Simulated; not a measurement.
# NaI: band edges against volume, part 3 of 4

Aim: follow the gap, extrema and masses of NaI with volume. The cell was relaxed beforehand at this level; its volume lies 18.5 % under that of the starting entry.

DFT LDA, scalar-relativistic, plane waves, PAW.

So far, gap (eV): step 5 (effective masses, V/V0 1.06) 2.65; step 8 (V/V0 1.03) 2.57.

## 10. Bands over the whole zone, V/V0 0.97

Contents of input.yaml:

```yaml
crystal:
  lattice:
    - [-2.1434943884, 2.1434943884, 7.0572090432]
    - [2.1434943884, -2.1434943884, 7.0572090432]
    - [2.1434943884, 2.1434943884, -7.0572090432]
  atoms:
    - { symbol: Na, position: [0.25, 0.75, 0.5] }
    - { symbol: Na, position: [0.5, 0.5, 0.0] }
    - { symbol: I, position: [0.75, 0.25, 0.5] }
    - { symbol: I, position: [0.0, 0.0, 0.0] }
kpoints:
  mp_grid: { grid: [10, 10, 10] }
  band_path:
    path:
      - [[0.0, 0.0, 0.0], [0.0, 0.0, 0.5], [0.25, 0.25, 0.25], [0.0, 0.5, 0.0], [0.0, 0.0, 0.0], [0.5, 0.5, -0.5], [0.27306316, 0.72693684, -0.27306316]]
      - [[-0.27306316, 0.27306316, 0.27306316], [0.0, 0.0, 0.0]]
      - [[0.0, 0.0, 0.5], [-0.04612631, 0.04612631, 0.5]]
      - [[0.5, 0.5, -0.04612631], [0.5, 0.5, -0.5]]
    npoints: 8
hamiltonian:
  xc: lda
scf:
  occupations: { method: gaussian, width: 0.01 }
  n_extra_bands: 10
output:
  eigenvalues: true
  boltztrap: { nscf_kmesh: [14, 14, 14] }
checkpoint:
  read: start.run
  write: ck
  compress: false
  write_wavefunctions: false
  write_every: 100000
```

Run with:

```sh
$ dft run input.yaml --threads 4 --pin off --max-ram 8192MiB --backend cpu --events-out ev --progress --plain --runs-dir out
```

Numbers of over 12 decimals in the logs are rounded to 6 here.

Output:

```text
[...]
Crystal: 4 atoms, lattice volume = 129.699 Å³
Basis set: ecut = 420 eV, 2503 PW (Γ), FFT grids on a1+a3, a2+a3, a3
Bands: 36, of which v1, the nominal top of the filled ones, is band 26 counted from 1 (25 counted from 0)
Symmetry: 16 space group operations
[...]
k-points: 102 of 1000
[...]
--- Band table (eV; the first three rows and the last of 102) ---
  k-point 0: bands = [... 22 lower, 2.9385, 3.0184, 3.0184, 3.9110, 6.3695, 8.2854, 8.9612, 9.5270, ... 6 higher]
  k-point 1: bands = [... 22 lower, 2.7022, 2.7079, 2.8339, 3.9399, 6.9435, 8.7774, 9.2111, 9.9244, ... 6 higher]
  k-point 2: bands = [... 22 lower, 2.2381, 2.2460, 2.4623, 3.9196, 8.0829, 9.3429, 9.4917, 10.6552, ... 6 higher]
  k-point 101: bands = [... 22 lower, 2.6934, 2.6934, 3.3097, 3.3097, 7.5813, 7.5813, 9.5564, 9.5564, ... 6 higher]
[key lines of the parts left out:]
SCF converged after 3 iterations
Free energy (F): -17649.437390 eV
Fermi energy:    5.154755 eV
```

The job ended after 14 s (4 threads of Arm Neoverse V2, shared host; peak memory 0.74 GiB).

Electronic bands along the path, in eV, zero at the Fermi level of the run; v1 is the highest filled band, c1 the lowest empty one:

| point | v4 | v3 | v2 | v1 | c1 | c2 | c3 | c4 |
| --- | --- | --- | --- | --- | --- | --- | --- | --- |
| Γ | -2.22 | -2.14 | -2.14 | -1.24 | 1.22 | 3.13 | 3.81 | 4.37 |
| halfway | -3.15 | -3.11 | -2.83 | -1.29 | 3.35 | 3.90 | 4.08 | 5.13 |
| X | -3.61 | -3.61 | -2.02 | -2.02 | 2.19 | 2.19 | 4.47 | 4.47 |
| halfway | -3.60 | -3.60 | -2.03 | -2.03 | 2.22 | 2.22 | 4.24 | 4.24 |
| P | -3.60 | -3.60 | -2.03 | -2.03 | 2.25 | 2.25 | 4.07 | 4.07 |
| halfway | -3.10 | -3.02 | -2.44 | -1.74 | 2.97 | 3.18 | 3.62 | 5.36 |
| N | -2.89 | -2.17 | -1.85 | -1.84 | 2.90 | 3.55 | 4.11 | 5.58 |
| halfway | -3.06 | -2.22 | -1.98 | -1.41 | 2.46 | 3.77 | 4.03 | 5.30 |
| Γ | -2.22 | -2.14 | -2.14 | -1.24 | 1.22 | 3.13 | 3.81 | 4.37 |
| halfway | -2.38 | -1.95 | -1.95 | -1.88 | 1.75 | 2.81 | 4.16 | 4.38 |
| M | -2.46 | -2.46 | -1.84 | -1.84 | 2.43 | 2.43 | 4.40 | 4.40 |
| halfway | -2.64 | -2.37 | -2.30 | -1.82 | 2.90 | 2.93 | 4.78 | 4.99 |
| S | -2.90 | -2.19 | -1.88 | -1.83 | 2.57 | 3.85 | 4.29 | 5.11 |
| jump to S0 | -2.90 | -2.19 | -1.88 | -1.83 | 2.57 | 3.85 | 4.29 | 5.11 |
| halfway | -3.37 | -2.16 | -2.01 | -1.31 | 2.52 | 3.83 | 4.02 | 5.32 |
| Γ | -2.22 | -2.14 | -2.14 | -1.24 | 1.22 | 3.13 | 3.81 | 4.37 |
| jump to X | -3.61 | -3.61 | -2.02 | -2.02 | 2.19 | 2.19 | 4.47 | 4.47 |
| halfway | -3.60 | -3.60 | -2.03 | -2.03 | 2.21 | 2.21 | 4.45 | 4.45 |
| R | -3.57 | -3.57 | -2.03 | -2.03 | 2.26 | 2.26 | 4.38 | 4.38 |
| jump to G | -3.57 | -3.57 | -2.03 | -2.03 | 2.26 | 2.26 | 4.38 | 4.38 |
| halfway | -2.83 | -2.83 | -2.22 | -2.22 | 3.26 | 3.26 | 4.90 | 4.90 |
| M | -2.46 | -2.46 | -1.84 | -1.84 | 2.43 | 2.43 | 4.40 | 4.40 |

The path shows an indirect gap of 2.42 eV (valence top between Γ and X, conduction bottom at Γ). The least direct gap is 2.46 eV.

## 11. Curvature at the band edges, V/V0 0.97

input.yaml, the sections that differ from step 10:

```yaml
kpoints:
  mp_grid: { grid: [10, 10, 10] }
output:
  eigenvalues: true
  eigenstates:
    kpoints:
      - [0.0, 0.0, 0.0]
      - [-0.002729182, 0.002729182, 0.002729182]
      - [0.002729182, -0.002729182, 0.002729182]
      - [0.008985518, 0.008985518, -0.008985518]
      - [0.0, 0.0, 0.003859646]
      - [-0.003859646, 0.003859646, 0.0]
      - [0.004423897, 0.008283543, -0.004423897]
      - [-0.008283543, -0.004423897, 0.008283543]
      [... 151 more points cut here ...]
# crystal, hamiltonian, scf, checkpoint: as in step 10
```

Output:

```text
[...]
Crystal: 4 atoms, lattice volume = 129.699 Å³
Basis set: ecut = 420 eV, 2503 PW (Γ), FFT grids on a1+a3, a2+a3, a3
Bands: 36, of which v1, the nominal top of the filled ones, is band 26 counted from 1 (25 counted from 0)
Symmetry: 16 space group operations
[...]
k-points: 102 of 1000
[...]
--- Band table (eV; the first three rows and the last of 102) ---
  k-point 0: bands = [... 22 lower, 2.9385, 3.0184, 3.0184, 3.9110, 6.3695, 8.2854, 8.9612, 9.5270, ... 6 higher]
  k-point 1: bands = [... 22 lower, 2.7022, 2.7079, 2.8339, 3.9399, 6.9435, 8.7774, 9.2111, 9.9244, ... 6 higher]
  k-point 2: bands = [... 22 lower, 2.2381, 2.2460, 2.4623, 3.9196, 8.0829, 9.3429, 9.4917, 10.6552, ... 6 higher]
  k-point 101: bands = [... 22 lower, 2.6934, 2.6934, 3.3097, 3.3097, 7.5813, 7.5813, 9.5564, 9.5564, ... 6 higher]
[key lines of the parts left out:]
SCF converged after 3 iterations
Free energy (F): -17649.437390 eV
Fermi energy:    5.154755 eV
```

The job ended after 10 s (4 threads; peak memory 0.6 GiB).

At V/V0 = 0.97 the gap is 2.42 eV, from Γ–X at 0.27 to Γ, against 2.57 eV (Γ–X at 0.28 to Γ) at 1.03.

## 12. Another volume, V/V0 0.94

The next volume of the series.

The cell differs from the one that the last finished run ended in (α 147.6 → 148.2°, β 147.6 → 148.2°, γ 46.5 → 45.6°).

Contents of input.yaml:

```yaml
crystal:
  lattice:
    - [-2.1067092151, 2.1067092151, 7.0798590762]
    - [2.1067092151, -2.1067092151, 7.0798590762]
    - [2.1067092151, 2.1067092151, -7.0798590762]
  atoms:
    - { symbol: Na, position: [0.25, 0.75, 0.5] }
    - { symbol: Na, position: [0.5, 0.5, 0.0] }
    - { symbol: I, position: [0.75, 0.25, 0.5] }
    - { symbol: I, position: [0.0, 0.0, 0.0] }
kpoints:
  mp_grid: { grid: [10, 10, 10] }
hamiltonian:
  xc: lda
scf:
  occupations: { method: gaussian, width: 0.02 }
output:
  forces: true
  stress: true
  eigenvalues: true
relax:
  adjacent_minimum: "off"
  f_tol: 0.001
  max_steps: 60
  cell: { stress_tol: 0.02, fix: [volume] }
```

Output:

```text
[...]
Crystal: 4 atoms, lattice volume = 125.688 Å³
Basis set: ecut = 420 eV, 2451 PW (Γ), FFT grids on a1+a3, a2+a3, a3
Bands: 32, of which v1, the nominal top of the filled ones, is band 26 counted from 1 (25 counted from 0)
Symmetry: 16 space group operations
[...]
k-points: 102 of 1000
[...]
--- Relaxed structure (3 steps of the walk, 3 accepted, 1 SCFs on fresh bases) ---
[...]
cell:  # Å, volume = 125.6880 Å³
    - [-2.134623, 2.134623, 6.895907]
    - [2.134623, -2.134623, 6.895907]
    - [2.134623, 2.134623, -6.895907]
  atoms:
    - { symbol: Na, position: [0.250000, 0.750000, 0.500000] }
    - { symbol: Na, position: [0.5, 0.5, 0] }
    - { symbol: I, position: [0.750000, 0.250000, 0.500000] }
    - { symbol: I, position: [0, 0, 0] }
[key lines of the parts left out:]
SCF converged after 6 iterations
Free energy (F): -17649.423387 eV
Fermi energy:    5.524997 eV
P = ⅓ Tr σ = 0.7956 GPa (7.956 kbar)
```

The job ended after 18 s (4 threads; peak memory 0.61 GiB).

Step by step:

| step | energy less that of the first step (eV) | largest force component (eV/Å) | pressure (GPa) | volume (Å³) |
| --- | --- | --- | --- | --- |
| 1 | 0.0000 | 0.0000 | 1.32 | 125.69 |
| 2 | -0.0102 | 0.0000 | 1.02 | 125.69 |
| 3 | -0.0130 | 0.0000 | 0.80 | 125.69 |
| 4* | -0.0130 | 0.0000 | 0.80 | 125.69 |

Relaxation steps marked * repeat the geometry before them on a plane-wave basis chosen anew for their cell, so energy and pressure can jump there.

The run keeps the 16 symmetry operations that it works with, so distortions that break them were not tested.

| conventional cell, symmetrised | before | after | change |
| --- | --- | --- | --- |
| a (Å) | 4.213 | 4.269 | +1.3 % |
| b (Å) | 4.213 | 4.269 | +1.3 % |
| c (Å) | 14.160 | 13.792 | -2.6 % |
| volume (Å³/atom) | 31.42 | 31.42 | +0.0 % |

Final coordinates:

```cif
data_structure
_symmetry_space_group_name_H-M 'P 1'
_symmetry_Int_Tables_number 1
_cell_length_a 7.5277
_cell_length_b 7.5277
_cell_length_c 7.5277
_cell_angle_alpha 147.053
_cell_angle_beta 147.053
_cell_angle_gamma 47.285
_cell_volume 125.69
loop_
_atom_site_label
_atom_site_type_symbol
_atom_site_fract_x
_atom_site_fract_y
_atom_site_fract_z
_atom_site_occupancy
Na1 Na 0.25000 0.75000 0.50000 1
Na2 Na 0.50000 0.50000 0.00000 1
I3 I 0.75000 0.25000 0.50000 1
I4 I 0.00000 0.00000 0.00000 1
```

The cell grew by 0.0 % in volume.

## 13. Bands over the whole zone, V/V0 0.94

Contents of input.yaml:

```yaml
crystal:
  lattice:
    - [-2.1346230699, 2.1346230699, 6.8959071544]
    - [2.1346230699, -2.1346230699, 6.8959071544]
    - [2.1346230699, 2.1346230699, -6.8959071544]
  atoms:
    - { symbol: Na, position: [0.25, 0.75, 0.5] }
    - { symbol: Na, position: [0.5, 0.5, 0.0] }
    - { symbol: I, position: [0.75, 0.25, 0.5] }
    - { symbol: I, position: [0.0, 0.0, 0.0] }
kpoints:
  mp_grid: { grid: [10, 10, 10] }
  band_path:
    path:
      - [[0.0, 0.0, 0.0], [0.0, 0.0, 0.5], [0.25, 0.25, 0.25], [0.0, 0.5, 0.0], [0.0, 0.0, 0.0], [0.5, 0.5, -0.5], [0.27395519, 0.72604481, -0.27395519]]
      - [[-0.27395519, 0.27395519, 0.27395519], [0.0, 0.0, 0.0]]
      - [[0.0, 0.0, 0.5], [-0.04791038, 0.04791038, 0.5]]
      - [[0.5, 0.5, -0.04791038], [0.5, 0.5, -0.5]]
    npoints: 8
hamiltonian:
  xc: lda
scf:
  occupations: { method: gaussian, width: 0.01 }
  n_extra_bands: 10
output:
  eigenvalues: true
  boltztrap: { nscf_kmesh: [14, 14, 14] }
checkpoint:
  read: start.run
  write: ck
  compress: false
  write_wavefunctions: false
  write_every: 100000
```

Output:

```text
[...]
Crystal: 4 atoms, lattice volume = 125.688 Å³
Basis set: ecut = 420 eV, 2447 PW (Γ), FFT grids on a1+a3, a2+a3, a3
Bands: 36, of which v1, the nominal top of the filled ones, is band 26 counted from 1 (25 counted from 0)
Symmetry: 16 space group operations
[...]
k-points: 102 of 1000
[...]
--- Band table (eV; the first three rows and the last of 102) ---
  k-point 0: bands = [... 22 lower, 3.2156, 3.3091, 3.3091, 4.3061, 6.7101, 8.6238, 9.2099, 9.8330, ... 6 higher]
  k-point 1: bands = [... 22 lower, 2.9742, 2.9775, 3.1203, 4.3396, 7.2993, 9.1181, 9.4871, 10.2352, ... 6 higher]
  k-point 2: bands = [... 22 lower, 2.4865, 2.5173, 2.7446, 4.3169, 8.4655, 9.6993, 9.8018, 11.0065, ... 6 higher]
  k-point 101: bands = [... 22 lower, 2.9407, 2.9407, 3.6423, 3.6423, 7.9208, 7.9208, 9.8828, 9.8828, ... 6 higher]
[key lines of the parts left out:]
SCF converged after 3 iterations
Free energy (F): -17649.423387 eV
Fermi energy:    5.524900 eV
```

Wall time 14 s (4 threads); peak memory 0.72 GiB.

The electronic bands at the labelled points (eV, zero at the Fermi level of the run; v1 is the highest filled band, c1 the lowest empty one):

| point | v4 | v3 | v2 | v1 | c1 | c2 | c3 | c4 |
| --- | --- | --- | --- | --- | --- | --- | --- | --- |
| Γ | -2.31 | -2.22 | -2.22 | -1.22 | 1.19 | 3.10 | 3.69 | 4.31 |
| halfway | -3.28 | -3.21 | -2.91 | -1.27 | 3.36 | 3.80 | 4.09 | 5.12 |
| X | -3.72 | -3.72 | -2.08 | -2.08 | 2.10 | 2.10 | 4.44 | 4.44 |
| halfway | -3.72 | -3.72 | -2.09 | -2.09 | 2.14 | 2.14 | 4.19 | 4.19 |
| P | -3.71 | -3.71 | -2.09 | -2.09 | 2.18 | 2.18 | 4.00 | 4.00 |
| halfway | -3.22 | -3.13 | -2.50 | -1.77 | 2.93 | 3.11 | 3.56 | 5.42 |
| N | -2.98 | -2.28 | -1.91 | -1.88 | 2.88 | 3.52 | 4.03 | 5.61 |
| halfway | -3.15 | -2.32 | -2.04 | -1.40 | 2.44 | 3.74 | 3.98 | 5.29 |
| Γ | -2.31 | -2.22 | -2.22 | -1.22 | 1.19 | 3.10 | 3.69 | 4.31 |
| halfway | -2.50 | -2.00 | -2.00 | -1.90 | 1.75 | 2.75 | 4.07 | 4.33 |
| M | -2.58 | -2.58 | -1.88 | -1.88 | 2.40 | 2.40 | 4.36 | 4.36 |
| halfway | -2.72 | -2.48 | -2.33 | -1.86 | 2.87 | 2.88 | 4.79 | 4.92 |
| S | -3.02 | -2.30 | -1.91 | -1.89 | 2.52 | 3.79 | 4.28 | 5.12 |
| jump to S0 | -3.02 | -2.30 | -1.91 | -1.89 | 2.52 | 3.79 | 4.28 | 5.12 |
| halfway | -3.49 | -2.26 | -2.08 | -1.29 | 2.50 | 3.82 | 3.98 | 5.33 |
| Γ | -2.31 | -2.22 | -2.22 | -1.22 | 1.19 | 3.10 | 3.69 | 4.31 |
| jump to X | -3.72 | -3.72 | -2.08 | -2.08 | 2.10 | 2.10 | 4.44 | 4.44 |
| halfway | -3.71 | -3.71 | -2.08 | -2.08 | 2.12 | 2.12 | 4.42 | 4.42 |
| R | -3.68 | -3.68 | -2.09 | -2.09 | 2.17 | 2.17 | 4.35 | 4.35 |
| jump to G | -3.68 | -3.68 | -2.09 | -2.09 | 2.17 | 2.17 | 4.35 | 4.35 |
| halfway | -2.92 | -2.92 | -2.26 | -2.26 | 3.21 | 3.21 | 4.86 | 4.86 |
| M | -2.58 | -2.58 | -1.88 | -1.88 | 2.40 | 2.40 | 4.36 | 4.36 |

The path shows an indirect gap of 2.37 eV (valence top between Γ and X, conduction bottom at Γ). The least direct gap is 2.40 eV.

## 14. Effective masses, V/V0 0.94

input.yaml, the sections that differ from step 13:

```yaml
kpoints:
  mp_grid: { grid: [10, 10, 10] }
output:
  eigenvalues: true
  eigenstates:
    kpoints:
      - [0.0, 0.0, 0.0]
      - [-0.002717887, 0.002717887, 0.002717887]
      - [0.002717887, -0.002717887, 0.002717887]
      - [0.008780142, 0.008780142, -0.008780142]
      - [0.0, 0.0, 0.003843672]
      - [-0.003843672, 0.003843672, 0.0]
      - [0.004286662, 0.008130334, -0.004286662]
      - [-0.008130334, -0.004286662, 0.008130334]
      [... 151 more points cut here ...]
# crystal, hamiltonian, scf, checkpoint: as in step 13
```

Output:

```text
[...]
Crystal: 4 atoms, lattice volume = 125.688 Å³
Basis set: ecut = 420 eV, 2447 PW (Γ), FFT grids on a1+a3, a2+a3, a3
Bands: 36, of which v1, the nominal top of the filled ones, is band 26 counted from 1 (25 counted from 0)
Symmetry: 16 space group operations
[...]
k-points: 102 of 1000
[...]
--- Band table (eV; the first three rows and the last of 102) ---
  k-point 0: bands = [... 22 lower, 3.2156, 3.3091, 3.3091, 4.3061, 6.7101, 8.6238, 9.2099, 9.8330, ... 6 higher]
  k-point 1: bands = [... 22 lower, 2.9742, 2.9775, 3.1203, 4.3396, 7.2993, 9.1181, 9.4871, 10.2352, ... 6 higher]
  k-point 2: bands = [... 22 lower, 2.4865, 2.5173, 2.7446, 4.3169, 8.4655, 9.6993, 9.8018, 11.0065, ... 6 higher]
  k-point 101: bands = [... 22 lower, 2.9407, 2.9407, 3.6423, 3.6423, 7.9208, 7.9208, 9.8828, 9.8828, ... 6 higher]
[key lines of the parts left out:]
SCF converged after 3 iterations
Free energy (F): -17649.423387 eV
Fermi energy:    5.524900 eV
```

It took 10 s on 4 threads; peak memory 0.59 GiB.

At V/V0 = 0.94 the gap is 2.36 eV, from Γ–X at 0.27 to Γ, against 2.42 eV (Γ–X at 0.27 to Γ) at 0.97.

## 15. Another volume, V/V0 0.9

The next volume of the series.

The cell differs from the one that the last finished run ended in (a 7.528 → 7.571 Å, b 7.528 → 7.571 Å, c 7.528 → 7.571 Å, α 147.1 → 148.2°, β 147.1 → 148.2°, γ 47.3 → 45.6°).

Contents of input.yaml:

```yaml
crystal:
  lattice:
    - [-2.0763926372, 2.0763926372, 6.9779764349]
    - [2.0763926372, -2.0763926372, 6.9779764349]
    - [2.0763926372, 2.0763926372, -6.9779764349]
  atoms:
    - { symbol: Na, position: [0.25, 0.75, 0.5] }
    - { symbol: Na, position: [0.5, 0.5, 0.0] }
    - { symbol: I, position: [0.75, 0.25, 0.5] }
    - { symbol: I, position: [0.0, 0.0, 0.0] }
kpoints:
  mp_grid: { grid: [10, 10, 10] }
hamiltonian:
  xc: lda
scf:
  occupations: { method: gaussian, width: 0.02 }
output:
  forces: true
  stress: true
  eigenvalues: true
relax:
  adjacent_minimum: "off"
  f_tol: 0.001
  max_steps: 60
  cell: { stress_tol: 0.02, fix: [volume] }
```

Output:

```text
[...]
Crystal: 4 atoms, lattice volume = 120.340 Å³
Basis set: ecut = 420 eV, 2315 PW (Γ), FFT grids on a1+a3, a2+a3, a3
Bands: 32, of which v1, the nominal top of the filled ones, is band 26 counted from 1 (25 counted from 0)
Symmetry: 16 space group operations
[...]
k-points: 102 of 1000
[...]
--- Relaxed structure (4 steps of the walk, 4 accepted, 1 SCFs on fresh bases) ---
[...]
cell:  # Å, volume = 120.3396 Å³
    - [-2.121394, 2.121394, 6.685066]
    - [2.121394, -2.121394, 6.685066]
    - [2.121394, 2.121394, -6.685066]
  atoms:
    - { symbol: Na, position: [0.250000, 0.75, 0.500000] }
    - { symbol: Na, position: [0.500000, 0.500000, 0] }
    - { symbol: I, position: [0.75, 0.250000, 0.500000] }
    - { symbol: I, position: [0, 0, 0] }
[key lines of the parts left out:]
SCF converged after 5 iterations
Free energy (F): -17649.384736 eV
Fermi energy:    6.058996 eV
P = ⅓ Tr σ = 1.5646 GPa (15.646 kbar)
```

Elapsed: 22 s, on 4 threads; peak memory 0.6 GiB; 84 s of CPU time.

(Part 3 of 4 ends here.)

[Launcher and loader lines and one remark on files are left out of these logs.]

[Logs are printed without paths, hosts, clocks, repeated set-up lines and the standing remarks that a program may print on its own settings, such as how far it seeks lower states.]

[Hosts, paths, dates, database ids (printed as entryN), source tags and the programs' standing remarks are cut or masked in the printed files.]
